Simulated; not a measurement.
# GdNi2As2: parallel and opposed starts

Wanted: the moments of GdNi2As2 and the energy of each order that was tried.

Main program and level: unnamed code; PBEsol with U = 6 eV on Gd f; plane-wave spin-polarised DFT, collinear, default PAW files, self-consistent single point.

In doubt: couplings from runs with rigid moments are approximate, which bears on exchange couplings and what follows from them.

## Step 1: The starting structure

The structure is tetragonal, space group I4/mmm (No. 139). The conventional cell has a = 4.031 Å, b = 4.031 Å, c = 9.905 Å, α = 90.00°, β = 90.00°, γ = 90.00°. Gd has 10 As at 3.13 to 3.66 Å and 8 Ni at 3.19 Å nearest. Nearest to Ni lie 4 As at 2.34 Å and 4 Ni at 2.85 Å and 4 Gd at 3.19 Å. Nearest to As lie 4 Ni at 2.34 Å and 5 As at 2.59 to 3.70 Å and 5 Gd at 3.13 to 3.66 Å. Farther neighbours are not listed.

## Step 2: Start 1: ferro +++

The first start has every moment pointing the same way.

input.yaml reads:

```yaml
crystal:
  lattice:
    - [-2.0156185341, 2.0156185341, 4.9523371611]
    - [2.0156185341, -2.0156185341, 4.9523371611]
    - [2.0156185341, 2.0156185341, -4.9523371611]
  atoms:
    - { symbol: Gd, position: [0.0, 0.0, 0.0], spin: 7.0 }
    - { symbol: Ni, position: [0.75, 0.25, 0.5], spin: 1.0 }
    - { symbol: Ni, position: [0.25, 0.75, 0.5], spin: 1.0 }
    - { symbol: As, position: [0.3693613, 0.3693613, 0.0] }
    - { symbol: As, position: [0.6306387, 0.6306387, 0.0] }
magnetization:
  spin_polarized: true
kpoints:
  mp_grid: { grid: [12, 12, 12] }
hamiltonian:
  xc: pbesol
  hubbard:
    sites: [{ species: Gd, l: f, u_eff: 6.0 }]
    projectors: ortho-atomic
scf:
  occupations: { method: fermi_dirac, width: 0.1 }
checkpoint:
  write: ground.run
  compress: false
  write_wavefunctions: false
  write_every: 100000
```

The run is started by

```sh
> dft run input.yaml --threads 4 --pin off --max-ram 8192MiB --backend cpu --events-out ev --progress --plain --runs-dir out
```

Numbers of over 12 decimals in the logs are rounded to 6 here.

Log:

```text
basis.fft_grid_basis auto: the FFT boxes are laid along the combinations [[1, 0, 1], [0, 1, 1], [0, 0, 1]] of the cell's own vectors, 4.031, 4.031 and 5.714 Å long. The dense box has 27×27×40 points. Along the cell's own vectors, as sized, it would have 40×40×40, 2.19 times as many. Of the 16 symmetry operations that the crystal satisfies within crystal.symmetry.tolerance (time reversal apart; of a slab, those that k [...]
Engine: dft, aarch64-unknown-linux-gnu
Pseudopotentials: kind: paw
Pseudopotential: Gd, paw, valence charge 18, recommended cutoff 420 eV (normal), Gd.paw
Pseudopotential: Ni, paw, valence charge 18, recommended cutoff 420 eV (normal), Ni.paw
Pseudopotential: As, paw, valence charge 15, recommended cutoff 420 eV (normal), As.paw
Functional definition: PBEsol
  exchange = pbesol_x
  correlation = pbesol_c
Crystal: 5 atoms, lattice volume = 80.480 Å³
Basis set: ecut = 420 eV, 1621 PW (Γ), FFT grids on a1+a3, a2+a3, a3
Bands: 56, of which v1, the nominal top of the filled ones, is band 42 counted from 1 (41 counted from 0)
Symmetry: 16 space group operations
Space group: I4/mmm (ITA 139), of the structure as read, at distance tolerance 4.3e-5 Å
Magnetic group: BNS 139.531 (UNI 1191), of the structure as read, at distance tolerance 4.3e-5 Å
k-points: 163 of 1728
Non-local potential: Gd, projectors of the file, l = 0: 3, l = 1: 2, l = 2: 2, l = 3: 3
Non-local potential: Ni, projectors of the file, l = 0: 3, l = 1: 2, l = 2: 3, l = 3: 1
Non-local potential: As, projectors of the file, l = 0: 2, l = 1: 2, l = 2: 3, l = 3: 1
PAW form: soft (Blöchl's): semilocal exchange-correlation on the pseudo side does not see the compensation charge
PAW frozen core: Gd, regenerated for the run's functional, and the local potential with it (the file was generated under x = pbe(κ = 0.804, μ = 0.219515), c = pbe(β = 0.066725))
PAW frozen core: Ni, regenerated for the run's functional, and the local potential with it (the file was generated under x = pbe(κ = 0.804, μ = 0.219515), c = pbe(β = 0.066725))
PAW frozen core: As, regenerated for the run's functional, and the local potential with it (the file was generated under x = pbe(κ = 0.804, μ = 0.219515), c = pbe(β = 0.066725))
PAW one-centre angular grid: Gd, 590 points (default); XC on 64 Gauss nodes
PAW one-centre angular grid: Ni, 590 points (default); XC on 64 Gauss nodes
PAW one-centre angular grid: As, 590 points (default); XC on 64 Gauss nodes
Initial density: superposition of atomic densities (chi_scale 0.1, normalization cell, long waves kept (reshape's long-wave potential 0.00 eV rms))
Starting moments: Σ|m| = 2 μB on 2 of 5 sites
Initial wavefunctions: pseudopotential atomic-orbital guess
Functional: x = pbesol(κ = 0.804, μ = 0.123457), c = pbesol(β = 0.046)
iter 1 solved again at ethr=1.58e-3 eV; its pass at ethr=3.10e-3 eV (dr2=1.33e0 eV) is discarded
SCF iter   1: F=—  HF=-30467.560212 eV  |F-HF|=—  |Δ(HF+E_count)|=         —  Δρ=6.28e-2 (↑6.28e-2 ↓4.39e-2)  dr2=1.94e0  dr2_m=1.81e0  M=7.414 μB ∫|m|=7.659 μB  β_m=0.30  ethr=1.58e-3  ⟨swp⟩=1.2  Hψ=82660  notcnv=0
preconditioner: auto → Kerker (q_TF=auto, 2.748 Å⁻¹)  [metal: Δε(μ)=0.015 eV  Ē_g=10.661 eV  σ=0.100 eV  W_gap=0.04  n_scr=32 (ndim 8)  ℏωp=28.1 eV  f_vac=0.000  D(μ)=2.38/eV (n_scr^D=14)]
spin=Collinear: Kerker preconditioning applied to the charge; magnetization (m = ρ↑ − ρ↓) channel mixes plain (no charge-response kernel on spin).
SCF iter   2: F=—  HF=-30467.550610 eV  |F-HF|=—  |Δ(HF+E_count)|=   9.60e-3  Δρ=5.99e-2 (↑3.30e-2 ↓5.99e-2)  dr2=1.37e0  dr2_m=1.43e0  M=7.285 μB ∫|m|=7.507 μB  β_m=0.65  ethr=1.58e-3  ⟨swp⟩=2.1  Hψ=23946  notcnv=0
SCF iter   3: F=—  HF=-30467.907035 eV  |F-HF|=—  |Δ(HF+E_count)|=   3.56e-1  Δρ=4.02e-2 (↑4.02e-2 ↓1.59e-2)  dr2=7.51e-1  dr2_m=3.88e-1  M=7.266 μB ∫|m|=7.449 μB  β_m=0.81  ethr=1.58e-3  ⟨swp⟩=3.3  Hψ=34904  notcnv=0
SCF iter   4: F=—  HF=-30468.093998 eV  |F-HF|=—  |Δ(HF+E_count)|=   1.87e-1  Δρ=1.73e-2 (↑1.36e-2 ↓1.73e-2)  dr2=5.55e-1  dr2_m=3.28e-3  M=7.079 μB ∫|m|=7.260 μB  β_m=0.66  ethr=8.94e-4  ⟨swp⟩=3.0  Hψ=38019  notcnv=0
SCF iter   5: F=—  HF=-30467.927545 eV  |F-HF|=—  |Δ(HF+E_count)|=   1.66e-1  Δρ=3.97e-3 (↑3.97e-3 ↓2.14e-3)  dr2=9.76e-3  dr2_m=4.24e-3  M=7.081 μB ∫|m|=7.286 μB  β_m=0.66  ethr=6.61e-4  ⟨swp⟩=3.0  Hψ=36014  notcnv=0
SCF iter   6: F=—  HF=-30467.936436 eV  |F-HF|=—  |Δ(HF+E_count)|=   8.89e-3  Δρ=3.81e-3 (↑3.81e-3 ↓1.89e-3)  dr2=1.70e-2  dr2_m=1.21e-3  M=7.082 μB ∫|m|=7.290 μB  β_m=0.83  ethr=1.16e-5  ⟨swp⟩=2.0  Hψ=29150  notcnv=0
SCF iter   7: F=—  HF=-30467.936800 eV  |F-HF|=—  |Δ(HF+E_count)|=   3.64e-4  Δρ=7.62e-4 (↑5.39e-4 ↓7.62e-4)  dr2=1.11e-3  dr2_m=3.53e-5  M=7.074 μB ∫|m|=7.306 μB  β_m=0.79  ethr=1.16e-5  ⟨swp⟩=2.1  Hψ=27033  notcnv=0
SCF iter   8: F=—  HF=-30467.936808 eV  |F-HF|=—  |Δ(HF+E_count)|=   8.31e-6  Δρ=3.59e-4 (↑3.59e-4 ↓3.40e-4)  dr2=1.99e-4  dr2_m=1.33e-5  M=7.073 μB ∫|m|=7.305 μB  β_m=0.90  ethr=1.32e-6  ⟨swp⟩=2.8  Hψ=30421  notcnv=0
SCF iter   9: F=—  HF=-30467.936831 eV  |F-HF|=—  |Δ(HF+E_count)|=   2.25e-5  Δρ=1.82e-4 (↑1.21e-4 ↓1.82e-4)  dr2=5.20e-5  dr2_m=1.70e-6  M=7.074 μB ∫|m|=7.304 μB  β_m=0.80  ethr=2.37e-7  ⟨swp⟩=2.0  Hψ=23996  notcnv=0
Initial density: handed on by an earlier stage of this run
Starting moments: Σ|m| = 2 μB on 2 of 5 sites; this step starts from the density that it was given
iter 1 solved again at ethr=6.42e-8 eV; its pass at ethr=1.19e-6 eV (dr2=5.39e-5 eV) is discarded
SCF iter   1: F=—  HF=-30467.936838 eV  |F-HF|=—  |Δ(HF+E_count)|=         —  Δρ=1.74e-4 (↑1.13e-4 ↓1.74e-4)  dr2=4.35e-5  dr2_m=2.35e-6  M=7.074 μB ∫|m|=7.303 μB  ethr=6.42e-8  ⟨swp⟩=1.9  Hψ=121763  notcnv=0
iteration 1: the SCF starts in the orbital order of the open f shells that the search before it chose, by its bands or by converging an SCF in each of two, with that order's moments; no other order was found more than 0.2 meV higher (one found slightly lower counts as degenerate)
preconditioner: auto → Kerker (q_TF=auto, 2.748 Å⁻¹)  [metal: Δε(μ)=0.011 eV  Ē_g=10.766 eV  σ=0.100 eV  W_gap=0.03  n_scr=32 (ndim 8)  ℏωp=28.1 eV  f_vac=0.000  D(μ)=1.86/eV (n_scr^D=10)]
spin=Collinear: Kerker preconditioning applied to the charge; magnetization (m = ρ↑ − ρ↓) channel mixes plain (no charge-response kernel on spin).
SCF iter   2: F=—  HF=-30467.937189 eV  |F-HF|=—  |Δ(HF+E_count)|=         —  Δρ=1.18e-3 (↑1.18e-3 ↓1.13e-3)  dr2=3.49e-3  dr2_m=6.35e-7  M=7.074 μB ∫|m|=7.305 μB  β_m=0.30  ethr=5.18e-8  ⟨swp⟩=3.0  Hψ=34719  notcnv=0
Mixer restart at iter 2: flushing history
SCF iter   3: F=—  HF=-30467.936909 eV  |F-HF|=—  |Δ(HF+E_count)|=   2.80e-4  Δρ=5.73e-4 (↑5.60e-4 ↓5.73e-4)  dr2=5.75e-4  dr2_m=8.13e-8  M=7.074 μB ∫|m|=7.303 μB  β_m=0.25  ethr=5.18e-8  ⟨swp⟩=3.0  Hψ=35717  notcnv=0
SCF iter   4: F=—  HF=-30467.936829 eV  |F-HF|=—  |Δ(HF+E_count)|=   8.04e-5  Δρ=5.48e-5 (↑5.48e-5 ↓5.32e-5)  dr2=2.32e-5  dr2_m=8.48e-8  M=7.074 μB ∫|m|=7.304 μB  β_m=0.43  ethr=5.18e-8  ⟨swp⟩=2.0  Hψ=32248  notcnv=0
SCF iter   5: F=—  HF=-30467.936823 eV  |F-HF|=—  |Δ(HF+E_count)|=   5.26e-6  Δρ=4.00e-5 (↑3.19e-5 ↓4.00e-5)  dr2=2.85e-6  dr2_m=1.70e-8  M=7.074 μB ∫|m|=7.304 μB  β_m=0.69  ethr=2.76e-8  ⟨swp⟩=2.0  Hψ=22450  notcnv=0
SCF iter   6: F=—  HF=-30467.936824 eV  |F-HF|=—  |Δ(HF+E_count)|=   6.78e-7  Δρ=3.98e-5 (↑3.79e-5 ↓3.98e-5)  dr2=3.32e-6  dr2_m=1.33e-9  M=7.074 μB ∫|m|=7.304 μB  β_m=0.78  ethr=3.40e-9  ⟨swp⟩=2.0  Hψ=23054  notcnv=0
SCF iter   7: F=—  HF=-30467.936824 eV  |F-HF|=—  |Δ(HF+E_count)|=   3.91e-7  Δρ=9.52e-6 (↑9.52e-6 ↓8.29e-6)  dr2=2.43e-7  dr2_m=3.19e-10  M=7.074 μB ∫|m|=7.304 μB  β_m=0.89  ethr=3.40e-9  ⟨swp⟩=2.0  Hψ=21104  notcnv=0
SCF iter   8: F=-30467.936824 eV  HF=-30467.936824 eV  |F-HF|=1.55e-8  |Δ(HF+E_count)|=   1.23e-8  Δρ=2.33e-6 (↑2.33e-6 ↓2.12e-6)  dr2=1.31e-8  dr2_m=5.23e-11  M=7.074 μB ∫|m|=7.304 μB  ethr=1.19e-10  ⟨swp⟩=2.0  Hψ=50246  notcnv=0
SCF 1 converged in 8 iterations: F = -30467.936824 eV  dr2 = 1.31e-8
  greatest PAW one-centre occupation: 1.001 electrons in one spin orbital (limit 2), on the Ni atom at site 2 (counted from 0), in its partial waves of l = 1
SCF converged after 17 iterations (9 of them in the search for the orbital order of the open f shells)
Magnetization: 7.0736 μB (45.5368 up, 38.4632 down)
Absolute magnetization: 7.3046 μB (∫|ρ↑−ρ↓|, with the PAW one-centre terms)
Spin contamination: 0.0853 ħ² per cell (⟨S²⟩ above its minimum at these occupations)
Per-site moments (μB) at R_I (Å): [(7.080742, 1.291310), (-0.028119, 0.963909), (-0.028119, 0.963909), (-0.017929, 0.963909), (-0.017929, 0.963909)]
Free energy (F): -30467.936824 eV
Harris-Foulkes:  -30467.936824 eV  (|F-HF|=1.55e-8)
Internal energy: -30467.872891 eV  (E = F + TS)
E sigma→0 (E₀):  -30467.904857 eV
Entropy (-TS):   -0.063933 eV (-12.787 meV/atom)
Fermi energy:    16.424080 eV
--- Per-component energies (eV) ---
  E_band       = -931.495445
  E_kinetic    = 1187.751698
  E_local      = -12979.568117  (includes V_loc(G=0)·N_el)
  E_nonlocal   = 237.193290
  E_hartree    = 5995.234076
  E_xc         = -562.129052
  E_vxc        = -635.222185  (∫ρ·V_xc dr)
  E_hubbard    = 0.118823  (on-site DFT+U / exact-exchange correction)
  E_vhub       = -20.841131  (the Hubbard potential's part of the band-sum identity)
  E_paw        = -13133.764829  (= ΣΔE_a)
  E_vpaw       = -711.290533  (= ΣTr[D̂ρ^β])
  E_aug_tail   = 0.000952  (compensation charges beyond the density's cutoff)
  E_ewald      = -11215.698337
  E_core_change = 2.988606  (= ΣΔE_core)
  E_smearing   = -0.063933  (= −TS)
  E_closure    = 0.000000  (closes the sum)
  Σ components = -30467.936824   (vs F -30467.936824, Δ=0.00e0)
Occupation matrices written to <dir>
```

Elapsed: 77 s, on 4 threads of Arm Neoverse V1, shared host; peak memory 1.4 GiB.

Site moment by atom:

```csv
atom,site moment (μB)
Gd1,7.08
Ni2,-0.03
Ni3,-0.03
As4,-0.02
As5,-0.02
```

The run ends ferromagnetic, with moments up to 7.08 μB; some typed moments fell under 0.15 μB.

## Step 3: Order 2, typed as ferri ++−

Now an order with opposed moments, at the same cutoff and smearing.

Changes to input.yaml since step 2:

```diff
@@ -8,3 +8,3 @@
     - { symbol: Ni, position: [0.75, 0.25, 0.5], spin: 1.0 }
-    - { symbol: Ni, position: [0.25, 0.75, 0.5], spin: 1.0 }
+    - { symbol: Ni, position: [0.25, 0.75, 0.5], spin: -1.0 }
     - { symbol: As, position: [0.3693613, 0.3693613, 0.0] }
```

Log:

```text
[...]
Crystal: 5 atoms, lattice volume = 80.480 Å³
Basis set: ecut = 420 eV, 1621 PW (Γ), FFT grids on a1+a3, a2+a3, a3
Bands: 56, of which v1, the nominal top of the filled ones, is band 42 counted from 1 (41 counted from 0)
Symmetry: 8 space group operations
[...]
k-points: 163 of 1728 (time reversal used)
[...]
Starting moments: Σ|m| = 2 μB on 2 of 5 sites
[...]
SCF iter   9: F=-30467.936824 eV  HF=-30467.936824 eV  |F-HF|=7.18e-8  |Δ(HF+E_count)|=  1.86e-10  Δρ=5.69e-6 (↑5.07e-6 ↓5.69e-6)  dr2=8.03e-8  dr2_m=1.37e-10  M=7.074 μB ∫|m|=7.304 μB  ethr=1.19e-10  ⟨swp⟩=1.9  Hψ=42010  notcnv=0
SCF 1 converged in 9 iterations: F = -30467.936824 eV  dr2 = 8.03e-8
[...]
SCF converged after 19 iterations (10 of them in the search for the orbital order of the open f shells)
Magnetization: 7.0736 μB (45.5368 up, 38.4632 down)
Absolute magnetization: 7.3046 μB (∫|ρ↑−ρ↓|, with the PAW one-centre terms)
[...]
Per-site moments (μB) at R_I (Å): [(7.080744, 1.291310), (-0.028114, 0.963909), (-0.028125, 0.963909), (-0.017929, 0.963909), (-0.017929, 0.963909)]
Free energy (F): -30467.936824 eV
[...]
Internal energy: -30467.872890 eV  (E = F + TS)
E sigma→0 (E₀):  -30467.904857 eV
Entropy (-TS):   -0.063933 eV (-12.787 meV/atom)
Fermi energy:    16.424089 eV
[...]
Occupation matrices written to <dir>
```

The job ended after 2.1 min (4 threads; peak memory 1.6 GiB).

Site moment by atom:

```csv
atom,site moment (μB)
Gd1,7.08
Ni2,-0.03
Ni3,-0.03
As4,-0.02
As5,-0.02
```

The run ends ferromagnetic, with moments up to 7.08 μB; some typed moments fell under 0.15 μB.

## Step 4: Run 3 (antiferro q=(0,0,1/2) +−+−+−)

Wavevectors q are in fractions of the reciprocal vectors of the first cell as typed.

The cell is doubled to 10 atoms to hold this order.

input.yaml, the sections that differ from step 3:

```yaml
crystal:
  lattice:
    - [-2.0156185341, 2.0156185341, 4.9523371611]
    - [2.0156185341, -2.0156185341, 4.9523371611]
    - [4.0312370682, 4.0312370682, -9.9046743222]
  atoms:
    - { symbol: Gd, position: [0.0, 0.0, 0.0], spin: 7.0 }
    - { symbol: Gd, position: [0.0, 0.0, 0.5], spin: -7.0 }
    - { symbol: Ni, position: [0.75, 0.25, 0.25], spin: 1.0 }
    - { symbol: Ni, position: [0.75, 0.25, 0.75], spin: -1.0 }
    - { symbol: Ni, position: [0.25, 0.75, 0.25], spin: 1.0 }
    - { symbol: Ni, position: [0.25, 0.75, 0.75], spin: -1.0 }
    - { symbol: As, position: [0.3693613, 0.3693613, 0.0] }
    - { symbol: As, position: [0.3693613, 0.3693613, 0.5] }
    - { symbol: As, position: [0.6306387, 0.6306387, 0.0] }
    - { symbol: As, position: [0.6306387, 0.6306387, 0.5] }
kpoints:
  mp_grid: { grid: [12, 12, 6] }
# magnetization, hamiltonian, scf, checkpoint: as in step 3
```

Log:

```text
basis.fft_grid_basis auto: the FFT boxes are laid along the combinations [[1, 1, 1], [0, 1, 0], [-1, 1, 0]] of the cell's own vectors, 5.701, 5.714 and 5.701 Å long. The dense box has 40×40×40 points. Along the cell's own vectors, as sized, it would have 40×40×80, 2.00 times as many. basis.fft_grid_basis: typed keeps the cell's own vectors: state it where this run's energies or levels are differenced outside the engine with another run's, or held beside a run that keeps those vectors.
[... 2 set-up lines as in the run before ...]
[...]
SCF iter   8: F=—  HF=-60935.878312 eV  |F-HF|=—  |Δ(HF+E_count)|=   1.65e-4  Δρ=6.44e-4 (↑6.44e-4 ↓5.84e-4)  dr2=1.70e-3  dr2_m=2.58e-5  M=0.000 μB ∫|m|=14.516 μB  β_m=0.74  ethr=1.15e-6  ⟨swp⟩=2.7  Hψ=60013  notcnv=0
SCF iter   9: F=—  HF=-60935.878313 eV  |F-HF|=—  |Δ(HF+E_count)|=   8.60e-7  Δρ=5.38e-4 (↑5.22e-4 ↓5.38e-4)  dr2=1.30e-3  dr2_m=1.36e-5  M=-0.000 μB ∫|m|=14.516 μB  β_m=0.62  ethr=1.01e-6  ⟨swp⟩=2.0  Hψ=39814  notcnv=0
SCF iter  10: F=—  HF=-60935.878242 eV  |F-HF|=—  |Δ(HF+E_count)|=   7.08e-5  Δρ=1.73e-4 (↑1.73e-4 ↓1.43e-4)  dr2=1.04e-4  dr2_m=4.58e-6  M=-0.000 μB ∫|m|=14.516 μB  β_m=0.65  ethr=7.75e-7  ⟨swp⟩=1.0  Hψ=34498  notcnv=0
```

Wall time 6.5 min (4 threads); peak memory 4.8 GiB.

Residual by cycle:

cycle, log10 residual and a bar from the least value:
```
        1        0.6 ##############################
        2        0.4 #############################
        3        0.1 ###########################
        4        0.1 ###########################
        5       -1.7 ###############
        6       -1.5 #################
        7       -2.7 ########
        8       -2.8 ########
        9       -2.9 #######
       10       -4.0
```

The run was cut off at its time limit.

After 10 cycles the residual stands at 1.0e-4.

## Step 5: Start 4: antiferro q=(0,0,1/2) +−+−−+

The cell is doubled to 10 atoms to hold this order.

Changes to input.yaml since step 4:

```diff
@@ -10,4 +10,4 @@
     - { symbol: Ni, position: [0.75, 0.25, 0.75], spin: -1.0 }
-    - { symbol: Ni, position: [0.25, 0.75, 0.25], spin: 1.0 }
-    - { symbol: Ni, position: [0.25, 0.75, 0.75], spin: -1.0 }
+    - { symbol: Ni, position: [0.25, 0.75, 0.25], spin: -1.0 }
+    - { symbol: Ni, position: [0.25, 0.75, 0.75], spin: 1.0 }
     - { symbol: As, position: [0.3693613, 0.3693613, 0.0] }
```

Log:

```text
basis.fft_grid_basis auto: the FFT boxes are laid along the combinations [[1, 1, 1], [0, 1, 0], [-1, 1, 0]] of the cell's own vectors, 5.701, 5.714 and 5.701 Å long. The dense box has 40×40×40 points. Along the cell's own vectors, as sized, it would have 40×40×80, 2.00 times as many. basis.fft_grid_basis: typed keeps the cell's own vectors: state it where this run's energies or levels are differenced outside the engine with another run's, or held beside a run that keeps those vectors.
[... 2 set-up lines as in the run before ...]
[...]
SCF iter   6: F=—  HF=-60935.877342 eV  |F-HF|=—  |Δ(HF+E_count)|=   1.93e-2  Δρ=3.06e-3 (↑3.06e-3 ↓3.06e-3)  dr2=3.43e-2  dr2_m=2.80e-3  M=-0.000 μB ∫|m|=14.536 μB  β_m=0.83  ethr=1.21e-5  ⟨swp⟩=2.0  Hψ=101575  notcnv=0
SCF iter   7: F=—  HF=-60935.878140 eV  |F-HF|=—  |Δ(HF+E_count)|=   7.98e-4  Δρ=6.01e-4 (↑6.01e-4 ↓6.01e-4)  dr2=1.93e-3  dr2_m=5.77e-5  M=-0.000 μB ∫|m|=14.520 μB  β_m=0.81  ethr=1.21e-5  ⟨swp⟩=2.0  Hψ=93338  notcnv=0
SCF iter   8: F=—  HF=-60935.878238 eV  |F-HF|=—  |Δ(HF+E_count)|=   9.83e-5  Δρ=4.08e-4 (↑4.08e-4 ↓3.88e-4)  dr2=5.70e-4  dr2_m=2.47e-5  M=0.000 μB ∫|m|=14.516 μB  β_m=0.91  ethr=1.15e-6  ⟨swp⟩=2.7  Hψ=102382  notcnv=0
```

The job ended after 6.5 min (4 threads; peak memory 5.9 GiB).

Residual by cycle:

cycle, log10 residual and a bar from the least value:
```
        1        0.6 ##############################
        2        0.4 #############################
        3        0.1 ###########################
        4        0.1 ##########################
        5       -1.7 ############
        6       -1.5 ##############
        7       -2.7 ####
        8       -3.2
```

The run was cut off at its time limit.

After 8 cycles the residual stands at 5.7e-4.

## Step 6: Energies of the orders

Lowest of the starts tried; no proof of the ground state; magnetic atoms are those with over 0.25 μB in the lowest state with moments; «order kept» is no where a typed moment turned over or fell under 0.15 μB. Ranking, by row:

```csv
typed order,final state,order kept,energy over the lowest (meV an atom),energy (meV a magnetic atom),largest moment (μB),net moment (μB a cell),atoms
ferro +++,ferromagnetic,no,0,0,7.081,7.074,5
ferri ++-,ferromagnetic,no,0,0,7.081,7.074,5
```

## Step 7: Outcome

```
lowest of the finished runs       : ferromagnetic (typed ferro +++)
largest site moment in that state : 7.08 μB
net moment a cell in that state   : 7.07 μB
```

**Reading.** Of the runs that finished, the ferromagnetic state from the start «ferro +++» lies lowest, with moments up to 7.08 μB. A coupling run on the lowest state with moments reads a negative rotation (-3.9 meV a cell at q = (0.00, -0.50, 0.00) of its cell, a point of a coarse mesh), so another order, collinear or not, may lie lower; for orders in the ranking the self-consistent energies outweigh this reading. Not in the ranking, since the run did not finish: «antiferro q=(0,0,1/2) +−+−+−» and «antiferro q=(0,0,1/2) +−+−−+». When it was cut, «antiferro q=(0,0,1/2) +−+−+−» had a Harris–Foulkes energy 0.46 meV an atom below the lowest ranked state, so the ranking may miss the ground state.

Caveats: Only free energies at a smearing of 0.1 eV are compared; with states at the Fermi level the differences shift at zero width. Only 1 distinct end states were reached, which is no proof of the ground state: further patterns and wavevectors are not in the ranking. The cell is a computed entry of a database, at its computed volume; whether it is the phase that this substance takes at low temperature was not checked, so the results belong to this structure alone. The 4f shell is half filled, so it carries no orbital moment to first order.

[Logs and program files are shortened in this print: banners, set-up blocks, solver, clock and traceback lines can be left out without a mark of their own.]

[Logs are printed without paths, hosts, clocks, repeated set-up lines and the standing remarks that a program may print on its own settings, such as how far it seeks lower states.]

[Hosts, paths, dates, database ids (printed as entryN), source tags and the programs' standing remarks are cut or masked in the printed files.]

[Where a cell is said to come from a database of computed structures, the database is the Materials Project.]
